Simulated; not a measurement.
## Angle-resolved view of monolayer ZrBr

Wanted: the bands by layer, the work function or ionisation potential, and valence spectra of monolayer ZrBr.

Calculated with an electronic-structure code; DFT, r2SCAN, plane-wave PAW, default files, scalar-relativistic, in the first sound run; inputs show where later runs differ.

## Step 1: The structure

Symmetry: P-3m1, No. 164, trigonal system. Conventional cell: a = 3.454 Å, b = 3.454 Å, c = 9.989 Å, α = 90.00°, β = 90.00°, γ = 120.00°. Nearest to Zr lie 3 Br at 2.78 Å. Br has 3 Zr at 2.78 Å nearest. Farther neighbours and most contacts between anions are not listed.

## Step 2: The crystal that the slab is cut from

The crystal itself, as given and without relaxation, is the reference for what the surface changes.

Contents of input.yaml:

```yaml
crystal:
  lattice:
    - [3.4543871541, 0.0, 0.0]
    - [-1.7271935771, 2.99158703, 0.0]
    - [0.0, 0.0, 9.98886383]
  atoms:
    - { symbol: Zr, position: [0.3333333333, 0.6666666667, 0.3765173] }
    - { symbol: Zr, position: [0.6666666667, 0.3333333333, 0.6234827] }
    - { symbol: Br, position: [0.3333333333, 0.6666666667, 0.81741851] }
    - { symbol: Br, position: [0.6666666667, 0.3333333333, 0.18258149] }
kpoints:
  mp_grid: { grid: [12, 12, 4] }
scf:
  occupations: { method: fermi_dirac, width: 0.05 }
  n_extra_bands: 12
hamiltonian:
  xc: r2scan
  pseudopotentials: { kind: paw }
output:
  forces: true
  stress: true
  efg: { contact_densities: true }
  dos:
    projected: true
    de: 0.05
    e_range: [-30, 12]
    nscf_kmesh: { grid: [18, 18, 6] }
```

Run with:

```sh
$ dft run input.yaml --threads 2 --pin off --max-ram 4096MiB --backend cpu --events-out ev --progress --plain --runs-dir out
```

Numbers of over 12 decimals in the logs are rounded to 6 here.

The program printed:

```text
scf.n_extra_bands = 12 over 19 filled bands (N_el = 38.0): the run solves 31 bands
Zr: output.efg is read without spin–orbit coupling, which moves field gradients at and beside such atoms by some per cent and up to a factor of two; PAW files take it under magnetization.noncollinear and magnetization.spin_orbit
Engine: dft, aarch64-unknown-linux-gnu
Pseudopotentials: kind: paw
Pseudopotential: Zr, paw, valence charge 12, recommended cutoff 500 eV (meta_gga), Zr.paw
Pseudopotential: Br, paw, valence charge 7, recommended cutoff 500 eV (meta_gga), Br.paw
Functional definition: r2SCAN
  parameter k0 = 0.174
  parameter k1 = 0.065
  parameter a1 = 4.9479
  exchange = r2scan_x(k0 = k0, k1 = k1, a1 = a1)
  correlation = r2scan_c
Crystal: 4 atoms, lattice volume = 103.226 Å³
Basis set: ecut = 500 eV, 2605 PW (Γ), exchange–correlation on 108×108×300 points (64 copies of the dense FFT grid, shifted against one another)
Bands: 31, of which v1, the nominal top of the filled ones, is band 19 counted from 1 (18 counted from 0)
Symmetry: 12 space group operations
Space group: P-3m1 (ITA 164), of the structure as read, at distance tolerance 4.7e-5 Å
k-points: 69 of 576
Non-local potential: Zr, projectors of the file, l = 0: 3, l = 1: 2, l = 2: 2, l = 3: 2
Non-local potential: Br, projectors of the file, l = 0: 2, l = 1: 2, l = 2: 2
PAW form: soft (Blöchl's): semilocal exchange-correlation on the pseudo side does not see the compensation charge
PAW frozen core: Zr, regenerated for the run's functional (the file was generated under x = pbe(κ = 0.804, μ = 0.219515), c = pbe(β = 0.066725))
PAW frozen core: Br, regenerated for the run's functional (the file was generated under x = pbe(κ = 0.804, μ = 0.219515), c = pbe(β = 0.066725))
PAW one-centre angular grid: Zr, 590 points (default); XC on 160 Gauss nodes
PAW one-centre angular grid: Br, 302 points (default); XC on 160 Gauss nodes
Initial density: superposition of atomic densities (neutral atoms: chi_scale 0, normalization atom), corrected by the library's trained network
Initial wavefunctions: pseudopotential atomic-orbital guess
Functional: x = r2scan, c = r2scan; τ floored in thin density (d = 2e-4 eV/Å³)
SCF iter   1: F=—  HF=-13980.089780 eV  |F-HF|=—  |Δ(HF+E_count)|=         —  Δρ=7.74e-3  dr2=2.16e-1  dr2_τ=2.40e-2  ethr=1.77e-3  ⟨swp⟩=6.0  Hψ=10534  notcnv=0  defer=88
preconditioner: auto → LDOS  [metal: Δε(μ)=0.005 eV  Ē_g=8.076 eV  σ=0.050 eV  W_gap=0.02  n_scr=24 (ndim 8)  ℏωp=15.5 eV  f_vac=0.055  D(μ)=2.74/eV (n_scr^D=12)  β→1.0]
SCF iter   2: F=—  HF=-13980.165712 eV  |F-HF|=—  |Δ(HF+E_count)|=   7.59e-2  Δρ=6.16e-3  dr2=1.50e-1  dr2_τ=6.60e-3  ethr=5.69e-4  ⟨swp⟩=2.8  Hψ=3975  notcnv=0  defer=254
SCF iter   3: F=—  HF=-13980.142226 eV  |F-HF|=—  |Δ(HF+E_count)|=   2.35e-2  Δρ=1.74e-3  dr2=1.21e-2  dr2_τ=1.48e-4  ethr=3.96e-4  ⟨swp⟩=2.1  Hψ=3092  notcnv=0  defer=254
SCF iter   4: F=—  HF=-13980.140901 eV  |F-HF|=—  |Δ(HF+E_count)|=   1.32e-3  Δρ=5.62e-4  dr2=3.70e-4  dr2_τ=1.85e-5  ethr=3.17e-5  ⟨swp⟩=2.1  Hψ=3034  notcnv=0  defer=253
SCF iter   5: F=—  HF=-13980.141175 eV  |F-HF|=—  |Δ(HF+E_count)|=   2.74e-4  Δρ=1.73e-4  dr2=5.22e-5  dr2_τ=1.46e-6  ethr=9.75e-7  ⟨swp⟩=2.6  Hψ=3234  notcnv=0  defer=253
SCF iter   6: F=—  HF=-13980.141214 eV  |F-HF|=—  |Δ(HF+E_count)|=   3.85e-5  Δρ=5.61e-5  dr2=3.46e-6  dr2_τ=2.68e-7  ethr=1.37e-7  ⟨swp⟩=2.0  Hψ=2593  notcnv=0  defer=253
SCF iter   7: F=—  HF=-13980.141215 eV  |F-HF|=—  |Δ(HF+E_count)|=   1.49e-6  Δρ=1.91e-5  dr2=4.81e-7  dr2_τ=2.44e-8  ethr=9.11e-9  ⟨swp⟩=2.0  Hψ=3092  notcnv=0  defer=253
SCF iter   8: F=-13980.141215 eV  HF=-13980.141216 eV  |F-HF|=3.03e-8  |Δ(HF+E_count)|=   3.88e-7  Δρ=6.68e-6  dr2=6.78e-8  dr2_τ=3.29e-9  ethr=2.63e-10  ⟨swp⟩=11.6  Hψ=11097  notcnv=0
SCF 1 converged in 8 iterations: F = -13980.141215 eV  dr2 = 6.78e-8
  greatest PAW one-centre occupation: 0.989 electrons in one spin orbital (limit 2), on the Zr atom at site 1 (counted from 0), in its partial waves of l = 0
NSCF: frozen V_eff on 202 k-points
SCF converged after 8 iterations
Free energy (F): -13980.141215 eV
Harris-Foulkes:  -13980.141216 eV  (|F-HF|=3.03e-8)
Internal energy: -13980.120189 eV  (E = F + TS)
E sigma→0 (E₀):  -13980.130702 eV
Entropy (-TS):   -0.021027 eV (-5.257 meV/atom)
Fermi energy:    9.501175 eV
--- Per-component energies (eV) ---
  E_band       = -321.349231
  E_kinetic    = 931.548877
  E_local      = -2747.626281  (includes V_loc(G=0)·N_el)
  E_nonlocal   = 299.307794
  E_hartree    = 996.274898
  E_xc         = -812.722174
  E_vxc        = -649.908075  (∫ρ·V_xc dr)
  E_paw        = -10482.240389  (= ΣΔE_a)
  E_vpaw       = -182.939557  (= ΣTr[D̂ρ^β])
  E_aug_tail   = 0.000016  (compensation charges beyond the density's cutoff)
  E_vtau       = 35.724979  (kinetic-family band-sum trace: ∫τ·v_τ [+ j·A + Jᵃ·Aᵃ] dr)
  E_ewald      = -2164.017058
  E_core_change = -0.645871  (= ΣΔE_core)
  E_smearing   = -0.021027  (= −TS)
  E_closure    = 0.000000  (closes the sum)
  Σ components = -13980.141215   (vs F -13980.141215, Δ=0.00e0)
--- Forces (eV/Å), atoms counted from 1 ---
  atom   1  Zr     0.00000000     0.00000000    -0.02359907
  atom   2  Zr    -0.00000000     0.00000000     0.02359907
  atom   3  Br     0.00000000    -0.00000000     0.00175562
  atom   4  Br    -0.00000000     0.00000000    -0.00175562
  max |Σ_I F_I| component: 4.63e-18 eV/Å
--- Stress (GPa, compression-positive) ---
        0.000701      -0.000000       0.000000
       -0.000000       0.000701      -0.000000
        0.000000      -0.000000      -0.015034
  P = ⅓ Tr σ = -0.0045 GPa (-0.045 kbar)
--- PAW observables at the nuclei: V_zz in 10²¹ V/m², potentials from the cell's mean, atoms counted from 1 ---
  atom   1  Zr V_zz =    -4.668921   η = 0.0000   by run symmetry: allowed
            electrostatic potential = -5922.569653 V   contact ρ = 490161.915107 e/Å³
  atom   2  Zr V_zz =    -4.668921   η = 0.0000   by run symmetry: allowed
            electrostatic potential = -5922.569653 V   contact ρ = 490161.915107 e/Å³
  atom   3  Br V_zz =    +6.234628   η = 0.0000   by run symmetry: allowed
            electrostatic potential = -4910.163933 V   contact ρ = 293000.943974 e/Å³
  atom   4  Br V_zz =    +6.234628   η = 0.0000   by run symmetry: allowed
            electrostatic potential = -4910.163933 V   contact ρ = 293000.943974 e/Å³
--- Band table (eV; the first three rows and the last of 69) ---
  k-point 0: bands = [... 15 lower, 6.3627, 6.6961, 7.9888, 10.0981, 10.0981, 10.3327, 10.5142, 10.5142, ... 8 higher]
  k-point 1: bands = [... 15 lower, 6.3814, 6.8969, 7.8549, 10.0995, 10.0995, 10.3504, 10.5062, 10.5062, ... 8 higher]
  k-point 2: bands = [... 15 lower, 6.3936, 7.1784, 7.6347, 10.1010, 10.1010, 10.3685, 10.4983, 10.4983, ... 8 higher]
  k-point 68: bands = [... 15 lower, 4.4783, 7.9338, 8.5969, 8.5969, 10.3999, 10.4633, 12.5493, 12.7492, ... 8 higher]
```

Elapsed: 39 s, on 2 threads of Arm Neoverse V1, shared host; peak memory 0.77 GiB; 77 s of CPU time.

Numbers from this step:

| Item | Value |
| --- | --- |
| free energy | -13980.1412 eV |
| energy at zero smearing | -13980.1307 eV |
| smearing term TS | 0.02103 eV |
| Fermi energy | 9.501 eV |
| symmetry operations | 12 |
| pressure | -0.004544 GPa |
| zero of energy | Fermi level |
| share of occupied states in no projected shell | 0.0078 of the occupied states in the window |
| DOS at the Fermi level | 3.392 states/eV/cell |

The DOS has structure finer than the step of the table below, so its rows give means over 2 eV, whole bins alone (the curve runs from -30.0 to 6.72 eV). Peaks (eV: height): total -28.6: 24.7, -28.2: 36.0, -16.9: 11.1, 3.8: 9.89; Br 4p -6.3: 4.24, -5.1: 7.85, -4.0: 3.31; Zr 4d -1.0: 4.18, 0.9: 4.57, 2.9: 4.64, 3.8: 8.37; Zr 5s -17.5: 0.317, -5.6: 0.428, -2.3: 0.994, 6.2: 1.06; Zr 5p* 0.7: 0.348, 3.8: 0.451.

* holds the states left over by the projection beside any projected weight of its own. Table of DOS by E, zero at the Fermi level; means over each step; values in states/eV/cell:

| E (eV) | total | Br 4p | Zr 4d | Zr 5s | Zr 5p* | Br 4s | Zr 4p |
| --- | --- | --- | --- | --- | --- | --- | --- |
| -28 | 6.00 | 0.0234 | 0.0288 | 0.0222 | 0 | 0.00812 | 5.92 |
| -26 | 0 | 0 | 0 | 0 | 0 | 0 | 0 |
| -24 | 0 | 0 | 0 | 0 | 0 | 0 | 0 |
| -22 | 0 | 0 | 0 | 0 | 0 | 0 | 0 |
| -20 | 0 | 0 | 0 | 0 | 0 | 0 | 0 |
| -18 | 1.06 | 0.00923 | 0.0451 | 0.0885 | 0.00907 | 0.908 | 0 |
| -16 | 0.940 | 0.00369 | 0.0620 | 0.0144 | 0.00565 | 0.853 | 0 |
| -14 | 0 | 0 | 0 | 0 | 0 | 0 | 0 |
| -12 | 0 | 0 | 0 | 0 | 0 | 0 | 0 |
| -10 | 0 | 0 | 0 | 0 | 0 | 0 | 0 |
| -8 | 0 | 0 | 0 | 0 | 0 | 0 | 0 |
| -6 | 3.70 | 3.00 | 0.396 | 0.210 | 0.0448 | 0.0577 | 0 |
| -4 | 2.29 | 1.94 | 0.289 | 0.0324 | 0.0221 | 0.0115 | 0 |
| -2 | 2.15 | 0.266 | 1.47 | 0.320 | 0.0930 | 0.0104 | 0 |
| 0 | 2.35 | 0.114 | 2.06 | 0.0685 | 0.0983 | 0.00641 | 0 |
| 2 | 2.63 | 0.263 | 2.17 | 0.0443 | 0.125 | 0.0278 | 0 |
| 4 | 3.74 | 0.253 | 2.95 | 0.197 | 0.263 | 0.0707 | 0 |

Recipe: projected DOS times atomic cross section and asymmetry factor (linear light, 0° from the polarisation), occupied states only, Fermi edge at 300 K, a Lorentzian width of 0.05 eV growing by 0.08 eV per eV of binding energy, and a resolution of 0.15 eV. Curves are cut 10 eV under the photon energy, above any shell that the free atom's threshold puts out of reach, or at the lower edge of the window: 30 eV at 60 eV, 30 eV at 1486.7 eV, 30 eV at 5414.7 eV and 30 eV at 8047.8 eV. Matrix elements of the solid and inelastic losses aren't modelled, nor non-dipole terms, which matter above 3 keV.

How the area divides among the shells (%):

| shell | 60 eV | 1486.7 eV | 5414.7 eV | 8047.8 eV |
| --- | --- | --- | --- | --- |
| Zr 5s | 1.5 | 0.9 | 1.8 | 2.3 |
| Zr 4p | 57.1 | 56.3 | 54.6 | 50.8 |
| Zr 4d | 18.8 | 7.0 | 1.7 | 1.0 |
| Br 4s | 13.1 | 12.9 | 24.2 | 30.4 |
| Br 4p | 9.4 | 22.7 | 17.7 | 15.4 |

At the Fermi level the DOS is 3.39 states/eV a cell, and on the broadened curves Zr 4d holds 90 % of the total there.

## Step 3: Relaxation

System of this step: ZrBr. The cell holds 4 atoms: 2 Br and 2 Zr. Its edges and angles: a = 3.454 Å, b = 3.454 Å, c = 21.341 Å, α = 90.0°, β = 90.0°, γ = 120.0°. It derives from ZrBr. How the cell was made: sheets cut from a layered crystal; 1 sheet. Regions: L1, 1 atom (1 Br); L2, 1 atom (1 Zr); L3, 1 atom (1 Zr); rest, 1 atom (1 Br). Vacuum lies along c.

Levels and vacuum steps follow bond lengths, so the atoms are relaxed first. A dispersion term is on.

Contents of input.yaml:

```yaml
crystal:
  lattice:
    - [3.454387154, 0.0, 0.0]
    - [-1.727193577, 2.99158703, 0.0]
    - [0.0, 0.0, 21.341300547]
  atoms:
    - { symbol: Br, position: [0.333333333, 0.666666667, 0.648568747] }
    - { symbol: Zr, position: [0.666666667, 0.333333333, 0.557796472] }
    - { symbol: Zr, position: [0.333333333, 0.666666667, 0.442203528] }
    - { symbol: Br, position: [0.666666667, 0.333333333, 0.351431253] }
kpoints:
  mp_grid: { grid: [12, 12, 1] }
scf:
  occupations: { method: fermi_dirac, width: 0.05 }
  n_extra_bands: 8
hamiltonian:
  xc: r2scan
  pseudopotentials: { kind: paw }
  dispersion: d3bj
output:
  forces: true
  write_potential: true
  volumetric_format: []
relax:
  f_tol: 0.03
  max_steps: 45
```

The program printed:

```text
Warning: the engine holds no damping parameters fitted to this dispersion correction and functional, so the run takes those fitted to r2scan beside the three-body term, which d3bj leaves out (hamiltonian.dispersion, under Limitations)
[...]
Crystal: 4 atoms, lattice volume = 220.543 Å³
Basis set: ecut = 500 eV, 5657 PW (Γ), exchange–correlation on 108×108×640 points (64 copies of the dense FFT grid, shifted against one another)
Bands: 27, of which v1, the nominal top of the filled ones, is band 19 counted from 1 (18 counted from 0)
Symmetry: 12 space group operations
[...]
k-points: 19 of 144
[...]
SCF iter   1: F=—  HF=-13980.617760 eV  |F-HF|=—  |Δ(HF+E_count)|=         —  Δρ=5.56e-3  dr2=3.04e-1  dr2_τ=2.43e-2  ethr=1.77e-3  ⟨swp⟩=7.7  Hψ=2896  notcnv=0  defer=8
[...]
SCF iter   6: F=-13980.654609 eV  HF=-13980.654608 eV  |F-HF|=1.21e-6  |Δ(HF+E_count)|=   3.56e-5  Δρ=4.26e-5  dr2=4.14e-6  dr2_τ=3.92e-7  ethr=5.92e-8  ⟨swp⟩=13.0  Hψ=4942  notcnv=0
SCF 1 converged in 6 iterations: F = -13980.654609 eV  dr2 = 4.14e-6
[...]
relax step   1: F+E_penalty+E_count = -13980.65460877 eV  Δ(F+E_penalty+E_count) = +0.000e0 eV  max|allowed force component| = 4.384e-2 eV/Å  Δτ_max = 0.0000 Å  (6 SCF iters, dr2 threshold 2.25e-5 eV, accepted)
[...]
iter 1 solved again at ethr=2.00e-5 eV; its pass at ethr=3.10e-3 eV (dr2=7.59e-3 eV) is discarded
[...]
SCF iter   7: F=-13980.647720 eV  HF=-13980.647720 eV  |F-HF|=4.43e-9  |Δ(HF+E_count)|=   1.97e-7  Δρ=3.37e-6  dr2=2.71e-8  dr2_τ=2.95e-9  ethr=2.63e-10  ⟨swp⟩=11.0  Hψ=3632  notcnv=0
SCF 2 converged in 7 iterations: F = -13980.647720 eV  dr2 = 2.71e-8
relax step   2: F+E_penalty+E_count = -13980.64772029 eV  Δ(F+E_penalty+E_count) = +6.888e-3 eV  max|allowed force component| = 2.301e-1 eV/Å  Δτ_max = 0.0361 Å  (7 SCF iters, rejected (line search))
SCF iter   1: F=—  HF=-13980.626838 eV  |F-HF|=—  |Δ(HF+E_count)|=         —  Δρ=1.20e-3  dr2=5.30e-3  dr2_τ=6.70e-2  ethr=1.40e-4  ⟨swp⟩=4.4  Hψ=1582  notcnv=0  defer=23
[...]
SCF iter   7: F=-13980.654926 eV  HF=-13980.654926 eV  |F-HF|=1.32e-8  |Δ(HF+E_count)|=   1.43e-7  Δρ=3.22e-6  dr2=2.14e-8  dr2_τ=2.35e-9  ethr=2.63e-10  ⟨swp⟩=9.1  Hψ=3846  notcnv=0
SCF 3 converged in 7 iterations: F = -13980.654926 eV  dr2 = 2.14e-8
relax step   3: F+E_penalty+E_count = -13980.65492641 eV  Δ(F+E_penalty+E_count) = -3.176e-4 eV  max|allowed force component| = 8.378e-3 eV/Å  Δτ_max = 0.0071 Å  (7 SCF iters, accepted)
NSCF: frozen V_eff on 19 k-points
the band table was solved once a step of the walk had ended and its energy, with any forces and stress, was formed, with the checks that follow a solve (3103 applications of the Hamiltonian). They found nothing against the state; the energy, forces and stress were not computed again (output.eigenvalues in the input reference)
[...]
SCF iter   2: F=-13980.654926 eV  HF=-13980.654926 eV  |F-HF|=4.06e-9  |Δ(HF+E_count)|=   1.97e-8  Δρ=1.73e-6  dr2=1.19e-8  dr2_τ=6.83e-10  ethr=5.63e-11  ⟨swp⟩=10.0  Hψ=3332  notcnv=0
SCF 4 converged in 2 iterations: F = -13980.654926 eV  dr2 = 1.19e-8
[...]
WARN: The output density's exchange-correlation potential varies sharply where the density is thin. Do not read a vacuum level from v_tot or v_xc, or from such a field of the output density. On a cell that repeats whose density bears no net charge and no dipole along the vacuum's axis use v_es (v_loc + v_h of the components); under efield.dipole_correction with no amplitude use v_es + v_field, which holds any externa [...]
SCF converged after 2 iterations
Free energy (F): -13980.654926 eV
[...]
Internal energy: -13980.633926 eV  (E = F + TS)
E sigma→0 (E₀):  -13980.644426 eV
Entropy (-TS):   -0.021000 eV (-5.250 meV/atom)
Fermi energy:    2.253415 eV
[...]
--- Forces (eV/Å), atoms counted from 1 ---
  atom   1  Br     0.00000000     0.00000000    -0.00580501
  atom   2  Zr     0.00000000     0.00000000     0.00823369
  atom   3  Zr    -0.00000000    -0.00000000    -0.00823369
  atom   4  Br    -0.00000000    -0.00000000     0.00580501
  max |Σ_I F_I| component: 9.25e-18 eV/Å
--- Band table (eV; the first three rows and the last of 19) ---
  k-point 0: bands = [... 15 lower, -0.8852, -0.3255, 0.5466, 2.8432, 2.8432, 3.1122, 3.2594, 3.2594, ... 4 higher]
  k-point 1: bands = [... 15 lower, -0.9503, -0.1860, 0.6312, 2.6714, 2.8319, 2.8795, 3.3916, 3.4417, ... 4 higher]
  k-point 2: bands = [... 15 lower, -1.1272, -0.0753, 0.8474, 2.2752, 2.4319, 3.0349, 3.6718, 3.7548, ... 4 higher]
  k-point 18: bands = [... 15 lower, -2.8056, 0.6778, 1.3650, 1.3650, 3.1465, 3.1990, 5.5009, 5.5136, ... 4 higher]
--- Relaxed structure (3 steps of the walk, 2 accepted, 0 SCFs on fresh bases) ---
  F+E_penalty+E_count = -13980.65492641 eV   max|allowed force component| = 8.378e-3 eV/Å
  atoms:
    - { symbol: Br, position: [0.333333, 0.666667, 0.648236] }
    - { symbol: Zr, position: [0.666667, 0.333333, 0.557661] }
    - { symbol: Zr, position: [0.333333, 0.666667, 0.442339] }
    - { symbol: Br, position: [0.666667, 0.333333, 0.351764] }
```

Wall time 33 s (2 threads); peak memory 1 GiB; 65 s of CPU time.

The steps of the relaxation:

| step | energy less that of the first step (eV) | largest force component (eV/Å) |
| --- | --- | --- |
| 1 | 0.0000 | 0.0438 |
| 2 | 0.0069 | 0.2301 |
| 3 | -0.0003 | 0.0084 |

Relaxation step 2 was tried and not accepted.

The run keeps the 12 symmetry operations that it works with, so distortions that break them were not tested.

Final coordinates:

```xyz
4
Lattice="3.4544 0.0000 0.0000 -1.7272 2.9916 0.0000 0.0000 0.0000 21.3413" Properties=species:S:1:pos:R:3
Br    0.0000    1.9944   13.8342
Zr    1.7272    0.9972   11.9012
Zr    0.0000    1.9944    9.4401
Br    1.7272    0.9972    7.5071
```

Numbers from this step:

```yaml
free_energy: -13980.6549 eV
energy_at_zero_smearing: -13980.6444 eV
smearing_term_ts: 0.02100 eV
fermi_energy: 2.253 eV
work_function_upper_face: 4.134 eV
work_function_lower_face: 4.134 eV
```

First to last step the energy falls by 0.000 eV; the largest move, 0.007 Å, is that of Br1 and 1 other atom alike.

(Part 1 of 4 ends here.)

[Logs are printed without paths, hosts, clocks, repeated set-up lines and the standing remarks that a program may print on its own settings, such as how far it seeks lower states.]

[Hosts, paths, dates, database ids (printed as entryN), source tags and the programs' standing remarks are cut or masked in the printed files.]

[Maps of the electrostatic potential energy from the program leave out the sawtooth potential of an applied field or a dipole correction, so their vacuum need not be flat; work functions include it.]
